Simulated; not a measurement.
**O_i (void) in AlN (P6_3mc): charge-transition levels and formation energies**

Aim: at which Fermi levels does O_i (void) in AlN (P6_3mc) change its charge? The model is a cell of 72 host atoms with 1 O put in.

Program: an electronic-structure code. Level of theory: place-levels on r2SCAN runs: charge-transition levels and formation energies with image-charge correction and potential alignment at the atomic sites; PAW set soft_1. Results are calculated unless marked as measured.

## (1) Starting point

The cell holds 73 atoms: 36 Al, 36 N and 1 O. Cell: a = 9.320 Å, b = 9.320 Å, c = 9.956 Å, α = 90.0°, β = 90.0°, γ = 120.0°. It derives from AlN (space group P6_3mc). Nearest the centre at fractional (0.667, 0.667, 0.345): O73 at 0.00 Å, Al65 at 2.03 Å, N67 at 2.03 Å, Al41 at 2.03 Å, N43 at 2.03 Å, N35 at 2.03 Å, Al33 at 2.03 Å, Al66 at 2.36 Å.

As a file:

```xyz
73
Lattice="9.3196 0.0000 0.0000 -4.6598 8.0710 0.0000 0.0000 0.0000 9.9565" Properties=species:S:1:pos:R:3 pbc="T T T"
Al    1.5533    0.8968    2.4852
Al    0.0000    1.7936    4.9743
N     1.5533    0.8968    4.3848
N     0.0000    1.7936    1.8957
Al    1.5533    0.8968    7.4634
Al    0.0000    1.7936    9.9525
N     1.5533    0.8968    9.3631
N     0.0000    1.7936    6.8739
Al    0.0000    3.5871    2.4852
Al   -1.5533    4.4839    4.9743
N     0.0000    3.5871    4.3848
N    -1.5533    4.4839    1.8957
Al    0.0000    3.5871    7.4634
Al   -1.5533    4.4839    9.9525
N     0.0000    3.5871    9.3631
N    -1.5533    4.4839    6.8739
Al   -1.5533    6.2774    2.4852
Al   -3.1065    7.1742    4.9743
N    -1.5533    6.2774    4.3848
N    -3.1065    7.1742    1.8957
Al   -1.5533    6.2774    7.4634
Al   -3.1065    7.1742    9.9525
N    -1.5533    6.2774    9.3631
N    -3.1065    7.1742    6.8739
Al    4.6598    0.8968    2.4852
Al    3.1065    1.7936    4.9743
N     4.6598    0.8968    4.3848
N     3.1065    1.7936    1.8957
Al    4.6598    0.8968    7.4634
Al    3.1065    1.7936    9.9525
N     4.6598    0.8968    9.3631
N     3.1065    1.7936    6.8739
Al    3.1065    3.5871    2.4852
Al    1.5533    4.4839    4.9743
N     3.1065    3.5871    4.3848
N     1.5533    4.4839    1.8957
Al    3.1065    3.5871    7.4634
Al    1.5533    4.4839    9.9525
N     3.1065    3.5871    9.3631
N     1.5533    4.4839    6.8739
Al    1.5533    6.2774    2.4852
Al    0.0000    7.1742    4.9743
N     1.5533    6.2774    4.3848
N     0.0000    7.1742    1.8957
Al    1.5533    6.2774    7.4634
Al    0.0000    7.1742    9.9525
N     1.5533    6.2774    9.3631
N     0.0000    7.1742    6.8739
Al    7.7663    0.8968    2.4852
Al    6.2130    1.7936    4.9743
N     7.7663    0.8968    4.3848
N     6.2130    1.7936    1.8957
Al    7.7663    0.8968    7.4634
Al    6.2130    1.7936    9.9525
N     7.7663    0.8968    9.3631
N     6.2130    1.7936    6.8739
Al    6.2130    3.5871    2.4852
Al    4.6598    4.4839    4.9743
N     6.2130    3.5871    4.3848
N     4.6598    4.4839    1.8957
Al    6.2130    3.5871    7.4634
Al    4.6598    4.4839    9.9525
N     6.2130    3.5871    9.3631
N     4.6598    4.4839    6.8739
Al    4.6598    6.2774    2.4852
Al    3.1065    7.1742    4.9743
N     4.6598    6.2774    4.3848
N     3.1065    7.1742    1.8957
Al    4.6598    6.2774    7.4634
Al    3.1065    7.1742    9.9525
N     4.6598    6.2774    9.3631
N     3.1065    7.1742    6.8739
O     3.1065    5.3807    3.4350
```

The host's dielectric constants go in as inputs: (4.49, 4.49, 4.72) for the electrons alone, (8.15, 8.15, 9.65) with the ions, computed on the host (DFPT, PBEsol, on the r2SCAN cell), and a cell off the functional's own equilibrium shifts the ionic part.

The cell's shortest repeat is 9.3 Å.

## (2) The runs of each charge state

A transition level is the Fermi level at which two charge states cost the same, so each charge needs its own total energy, at its own relaxed structure.

Each atom starts 0.05 Å or so off its site in a random direction: a symmetric start keeps its symmetry, and would miss off-centre moves and Jahn–Teller distortions. Forces are taken at one point at (¼, ¼, ¼). The cell holds 2 electrons more than the neutral one, with a uniform background that keeps it neutral on the whole.

The sampling was tested on the host first: at the k-points planned (1x1x1 shifted 0.25 0.25 0.25) its energy lies -0.014 eV an atom from the dense-mesh value, under the bound of 0.02 eV set for this test; that bounds the host's error, not the defect's.

One of the inputs; charge, spin and start change from state to state.

qm2.relax/input.yaml reads:

```yaml
crystal:
  lattice:
    - [9.31956554, 9.0e-08, 0.0]
    - [-4.65978284, 8.07098046, 0.0]
    - [0.0, 0.0, 9.95647772]
  atoms:
    - { symbol: Al, position: [0.22222222, 0.11111111, 0.24960167] }
    - { symbol: Al, position: [0.11111111, 0.22222222, 0.49960167] }
    - { symbol: "N", position: [0.22222222, 0.11111111, 0.44039833] }
    - { symbol: "N", position: [0.11111111, 0.22222222, 0.19039833] }
    - { symbol: Al, position: [0.22222222, 0.11111111, 0.74960167] }
    - { symbol: Al, position: [0.11111111, 0.22222222, 0.99960167] }
    - { symbol: "N", position: [0.22222222, 0.11111111, 0.94039833] }
    - { symbol: "N", position: [0.11111111, 0.22222222, 0.69039833] }
    - { symbol: Al, position: [0.22222222, 0.44444444, 0.24960167] }
    - { symbol: Al, position: [0.11111111, 0.55555556, 0.49960167] }
    - { symbol: "N", position: [0.22222222, 0.44444444, 0.44039833] }
    - { symbol: "N", position: [0.11111111, 0.55555556, 0.19039833] }
    - { symbol: Al, position: [0.22222222, 0.44444444, 0.74960167] }
    - { symbol: Al, position: [0.11111111, 0.55555556, 0.99960167] }
    - { symbol: "N", position: [0.22222222, 0.44444444, 0.94039833] }
    - { symbol: "N", position: [0.11111111, 0.55555556, 0.69039833] }
    - { symbol: Al, position: [0.22222222, 0.77777778, 0.24960167] }
    - { symbol: Al, position: [0.11111111, 0.88888889, 0.49960167] }
    - { symbol: "N", position: [0.22222222, 0.77777778, 0.44039833] }
    - { symbol: "N", position: [0.11111111, 0.88888889, 0.19039833] }
    - { symbol: Al, position: [0.22222222, 0.77777778, 0.74960167] }
    - { symbol: Al, position: [0.11111111, 0.88888889, 0.99960167] }
    - { symbol: "N", position: [0.22222222, 0.77777778, 0.94039833] }
    - { symbol: "N", position: [0.11111111, 0.88888889, 0.69039833] }
    - { symbol: Al, position: [0.55555556, 0.11111111, 0.24960167] }
    - { symbol: Al, position: [0.44444444, 0.22222222, 0.49960167] }
    - { symbol: "N", position: [0.55555556, 0.11111111, 0.44039833] }
    - { symbol: "N", position: [0.44444444, 0.22222222, 0.19039833] }
    - { symbol: Al, position: [0.55555556, 0.11111111, 0.74960167] }
    - { symbol: Al, position: [0.44444444, 0.22222222, 0.99960167] }
    - { symbol: "N", position: [0.55555556, 0.11111111, 0.94039833] }
    - { symbol: "N", position: [0.44444444, 0.22222222, 0.69039833] }
    - { symbol: Al, position: [0.55555556, 0.44444444, 0.24960167] }
    - { symbol: Al, position: [0.44444444, 0.55555556, 0.49960167] }
    - { symbol: "N", position: [0.55555556, 0.44444444, 0.44039833] }
    - { symbol: "N", position: [0.44444444, 0.55555556, 0.19039833] }
    - { symbol: Al, position: [0.55555556, 0.44444444, 0.74960167] }
    - { symbol: Al, position: [0.44444444, 0.55555556, 0.99960167] }
    - { symbol: "N", position: [0.55555556, 0.44444444, 0.94039833] }
    - { symbol: "N", position: [0.44444444, 0.55555556, 0.69039833] }
    - { symbol: Al, position: [0.55555556, 0.77777778, 0.24960167] }
    - { symbol: Al, position: [0.44444444, 0.88888889, 0.49960167] }
    - { symbol: "N", position: [0.55555556, 0.77777778, 0.44039833] }
    - { symbol: "N", position: [0.44444444, 0.88888889, 0.19039833] }
    - { symbol: Al, position: [0.55555556, 0.77777778, 0.74960167] }
    - { symbol: Al, position: [0.44444444, 0.88888889, 0.99960167] }
    - { symbol: "N", position: [0.55555556, 0.77777778, 0.94039833] }
    - { symbol: "N", position: [0.44444444, 0.88888889, 0.69039833] }
    - { symbol: Al, position: [0.88888889, 0.11111111, 0.24960167] }
    - { symbol: Al, position: [0.77777778, 0.22222222, 0.49960167] }
    - { symbol: "N", position: [0.88888889, 0.11111111, 0.44039833] }
    - { symbol: "N", position: [0.77777778, 0.22222222, 0.19039833] }
    - { symbol: Al, position: [0.88888889, 0.11111111, 0.74960167] }
    - { symbol: Al, position: [0.77777778, 0.22222222, 0.99960167] }
    - { symbol: "N", position: [0.88888889, 0.11111111, 0.94039833] }
    - { symbol: "N", position: [0.77777778, 0.22222222, 0.69039833] }
    - { symbol: Al, position: [0.88888889, 0.44444444, 0.24960167] }
    - { symbol: Al, position: [0.77777778, 0.55555556, 0.49960167] }
    - { symbol: "N", position: [0.88888889, 0.44444444, 0.44039833] }
    - { symbol: "N", position: [0.77777778, 0.55555556, 0.19039833] }
    - { symbol: Al, position: [0.88888889, 0.44444444, 0.74960167] }
    - { symbol: Al, position: [0.77777778, 0.55555556, 0.99960167] }
    - { symbol: "N", position: [0.88888889, 0.44444444, 0.94039833] }
    - { symbol: "N", position: [0.77777778, 0.55555556, 0.69039833] }
    - { symbol: Al, position: [0.88888889, 0.77777778, 0.24960167] }
    - { symbol: Al, position: [0.77777778, 0.88888889, 0.49960167] }
    - { symbol: "N", position: [0.88888889, 0.77777778, 0.44039833] }
    - { symbol: "N", position: [0.77777778, 0.88888889, 0.19039833] }
    - { symbol: Al, position: [0.88888889, 0.77777778, 0.74960167] }
    - { symbol: Al, position: [0.77777778, 0.88888889, 0.99960167] }
    - { symbol: "N", position: [0.88888889, 0.77777778, 0.94039833] }
    - { symbol: "N", position: [0.77777778, 0.88888889, 0.69039833] }
    - { symbol: O, position: [0.666667, 0.666667, 0.345] }
  host:
    repeats: [3, 3, 2]
    atoms:
      - { symbol: Al, position: [0.66666667, 0.33333333, 0.49920333] }
      - { symbol: Al, position: [0.33333333, 0.66666667, 0.99920333] }
      - { symbol: "N", position: [0.66666667, 0.33333333, 0.88079667] }
      - { symbol: "N", position: [0.33333333, 0.66666667, 0.38079667] }
total_charge: -2
basis:
  ecutwfc: 500
  xc_grid: 2
hamiltonian:
  xc: r2scan
  pseudopotentials: { kind: paw, paw: { folder: soft_1 } }
kpoints:
  mp_grid: { grid: [1, 1, 1], shift: [0.25, 0.25, 0.25] }
scf:
  occupations: { method: fixed }
  max_iter: 60
output:
  forces: true
  charged_corrections:
    epsilon: [4.49, 4.49, 4.72]
    static_epsilon: [8.15, 8.15, 9.65]
    defect_position: [0.666667, 0.666667, 0.345]
relax:
  f_tol: 0.02
  max_steps: 80
  random_displacement: { amplitude: 0.05, seed: 1596 }
checkpoint:
  write: "../qm2.relax.run"
  compress: false
  write_wavefunctions: true
  write_every: 100000
```

Launch:

```
> dft run input.yaml --threads 4 --pin off --max-ram 7536MiB --backend cpu --events-out ev --progress --plain --runs-dir out
```

The relaxed structure is kept and the sampling changed to a 2×2×2 shifted mesh.

The run of this state that the levels use, under r2SCAN:

qm2.point/input.yaml reads:

```yaml
crystal:
  checkpoint: "../qm2.relax.run"
  host: checkpoint
total_charge: -2
basis:
  ecutwfc: 500
  xc_grid: 2
hamiltonian:
  xc: r2scan
  pseudopotentials: { kind: paw, paw: { folder: soft_1 } }
kpoints:
  mp_grid: { grid: [2, 2, 2], shift: [0.5, 0.5, 0.5] }
scf:
  occupations: { method: fermi_dirac, width: 0.01 }
  max_iter: 60
output:
  forces: true
  eigenvalues: true
  charged_corrections:
    epsilon: [4.49, 4.49, 4.72]
    static_epsilon: [8.15, 8.15, 9.65]
    defect_position: [0.666667, 0.666667, 0.345]
  eigenstates: { localisation: true }
  populations: true
  band_densities: [{ bands: [v1, v1] }, { bands: [c1, c1] }]
  write_density: true
  write_potential: true
  volumetric_format: npy
checkpoint:
  read: "../qm2.relax.run"
  write: "../qm2.point.run"
  compress: false
  write_wavefunctions: false
  write_every: 100000
```

Relaxations under r2SCAN at one point at (¼, ¼, ¼); times on 4 threads of Arm Neoverse V1, shared host:

```tsv
charge	moment (μB)	occupations	outcome	steps	largest displacement against the far atoms (Å)	time
−2	0	fixed	converged	11	0.24	2.3 min
−1	1	fixed	converged	9	0.35	4.8 min
0	0	fixed	converged	19	1.58	4.4 min
```

Single points under r2SCAN at a 2×2×2 shifted mesh; times on 4 threads of Arm Neoverse V1, shared host:

```tsv
charge	moment (μB)	occupations	outcome	time
−2	0	fermi-dirac	converged	99 s
−1	1	fermi-dirac	converged	3.9 min
0	0	fermi-dirac	converged	97 s
```

Distances (Å) from O73 to the nearest atoms after relaxation with r2SCAN:

```tsv
charge	moment (μB)	1.	2.	3.	4.	5.	6.
−2	0	Al 1.78	Al 1.78	Al 1.78	N 2.34	N 2.34	N 2.34
−1	1	Al 1.81	Al 1.81	Al 1.81	N 2.29	N 2.33	N 2.33
0	0	N 1.47	Al 1.74	Al 1.83	N 2.36	Al 2.67	Al 2.69
```

## (3) Placing the levels, r2SCAN

A charged cell interacts with its images and the background, and its potential has another zero than the host's. place-levels removes the first by a point-charge model, screened by the static dielectric constant since the ions have relaxed around the charge, and the second by comparing potentials at atoms far from the defect.

The host is a run of the defect-free crystal in the same cutoffs, grids and k-points, so that basis and sampling errors cancel in part in the differences. The host is run in a cell of 8 atoms on a matching mesh. Its band edges are searched through the zone by a band path, so the gap is smaller than, or equal to, that on the mesh. Chemical potentials are energies per atom of O (O2 molecule), run with the same functional and cutoff.

levels.point.yaml reads:

```yaml
host:
  run: host.point.run
states: [qm2.point.run, qm1_M1.point.run, q0.point.run]
geometry_from:
  qm2.point.run: qm2.relax.run
  qm1_M1.point.run: qm1_M1.relax.run
  q0.point.run: q0.relax.run
  host.point.run: host.relax.run
chemical_potentials:
  O:
    energy: -565.989614
    dataset: <sha256 of the dataset>
epsilon: [4.49, 4.49, 4.72]
static_epsilon: [8.15, 8.15, 9.65]
vertical:
  - { from: qm2.point.run, to: qm2.point_neutral.run }
  - { from: qm1_M1.point.run, to: qm1_M1.point_neutral.run }
```

Launch:

```
> dft place-levels levels.point.yaml -- --threads 4 --pin off --max-ram 7536MiB
```

Numbers of over 12 decimals in the logs are rounded to 6 here.

Output:

```text
[... repeated set-up lines and file paths are left out, and long positions are rounded to six places ...]
(0/-1) 3.560 eV above the valence edge, 1.318 eV under the conduction edge; not on the lower envelope
(-1/-2) 2.013 eV above the valence edge, 2.865 eV under the conduction edge; not on the lower envelope
(0/-2) 2.786 eV above the valence edge, 2.091 eV under the conduction edge: charges between them are lowest nowhere
formation energy of charge 0: +1.435 eV with the Fermi level at the valence edge
formation energy of charge -1: +4.995 eV with the Fermi level at the valence edge
formation energy of charge -2: +7.008 eV with the Fermi level at the valence edge
vertical -2 to 0: no energy, since no alignment is typed
  the change from vertical[0].from (qm2.point.run) to vertical[0].to (qm2.point_neutral.run): by its potential at epsilon [4.49, 4.49, 4.72] it stands at 0.662 0.673 0.304, with an rms radius of about 3.2 Å (1.8 1.8 2.0 Å across the planes of the cell's [...]
vertical -1 to 0: no energy, since no alignment is typed
  the change from vertical[1].from (qm1_M1.point.run) to vertical[1].to (qm1_M1.point_neutral.run): by its spins about the atoms it stands at 0.673 0.681 0.301, with an rms radius of about 2.4 Å (1.3 1.5 1.4 Å across the planes of the cell's vectors); [...]
  edges by r2scan, gap 4.878 eV; the host is sampled to repeats of 18.64 Å
  the defect's cells are sampled to repeats of 18.64 Å, like sampling
  charge 0: +0.000 eV for its dipole among its images, +0.000 omitted
  charge -1: -33979.5883 eV with its correction of +0.137 eV, at epsilon [8.15, 8.15, 9.65], aligned at sites: +0.1255 eV, mean over 36 atomic sites at or beyond 4.66 Å from the defect at [0.6667, 0.6667, 0.3450], with +0.000000 for the charge's moments and [...]
  charge -2: -33970.6576 eV with its correction of +0.775 eV, at epsilon [8.15, 8.15, 9.65], aligned at sites: +0.1381 eV, mean over 36 atomic sites at or beyond 4.66 Å from the defect at [0.6667, 0.6667, 0.3450], with +0.000000 for the charge's moments and [...]
  of states[2] (q0.point.run): its displacements don't fall off away from the defect: farther atoms stand 0.02 Å off the host's places. [...]
  of states[1] (qm1_M1.point.run): it parts from the run at its places by a charge that spreads by about 1.5 Å along one vector (1.4 Å or more is wide), by the spins about the atoms, where the cell does not tell a trapped carrier from a band state. [...]
  of states[0] (qm2.point.run): it parts from the run at its places by a charge that spreads by about 1.8 Å along one vector (1.4 Å or more is wide), by its potential at epsilon [4.49, 4.49, 4.72], taken for that of held ions (one typed too small widens it), [...]
  of vertical[0].from (qm2.point.run): its displacements don't fall off away from the defect: farther atoms stand 0.039 Å off the host's places. [...]
  vertical[0].to (qm2.point_neutral.run): levels filled in part (TS 0.004 eV): its energy is of no whole electron's
  of vertical[0].to (qm2.point_neutral.run): its displacements don't fall off away from the defect: farther atoms stand 0.039 Å off the host's places. [...]
  of vertical[1].from (qm1_M1.point.run): its displacements don't fall off away from the defect: farther atoms stand 0.029 Å off the host's places. [...]
  vertical[1].to (qm1_M1.point_neutral.run): levels filled in part (TS 0.001 eV): its energy is of no whole electron's
  of vertical[1].to (qm1_M1.point_neutral.run): its displacements don't fall off away from the defect: farther atoms stand 0.029 Å off the host's places. [...]
```

Wall time 0.39 s (4 threads of Arm Neoverse V1, shared host).

(Continued in part 2 of 2.)

[Logs are printed without paths, hosts, clocks, repeated set-up lines and the standing remarks that a program may print on its own settings, such as how far it seeks lower states.]

[Hosts, paths, dates, database ids (printed as entryN), source tags and the programs' standing remarks are cut or masked in the printed files.]

[Where a table of states has a column of steps, it counts the stored structures, which are thinned; the runs took as many ionic steps or more.]

[A defect's name tells the site on which it was built; relaxed atoms can leave that site.]

[For some hosts the program warned that the k-mesh of the response run may be too coarse for force constants and the static dielectric constant; such warnings are not shown here.]
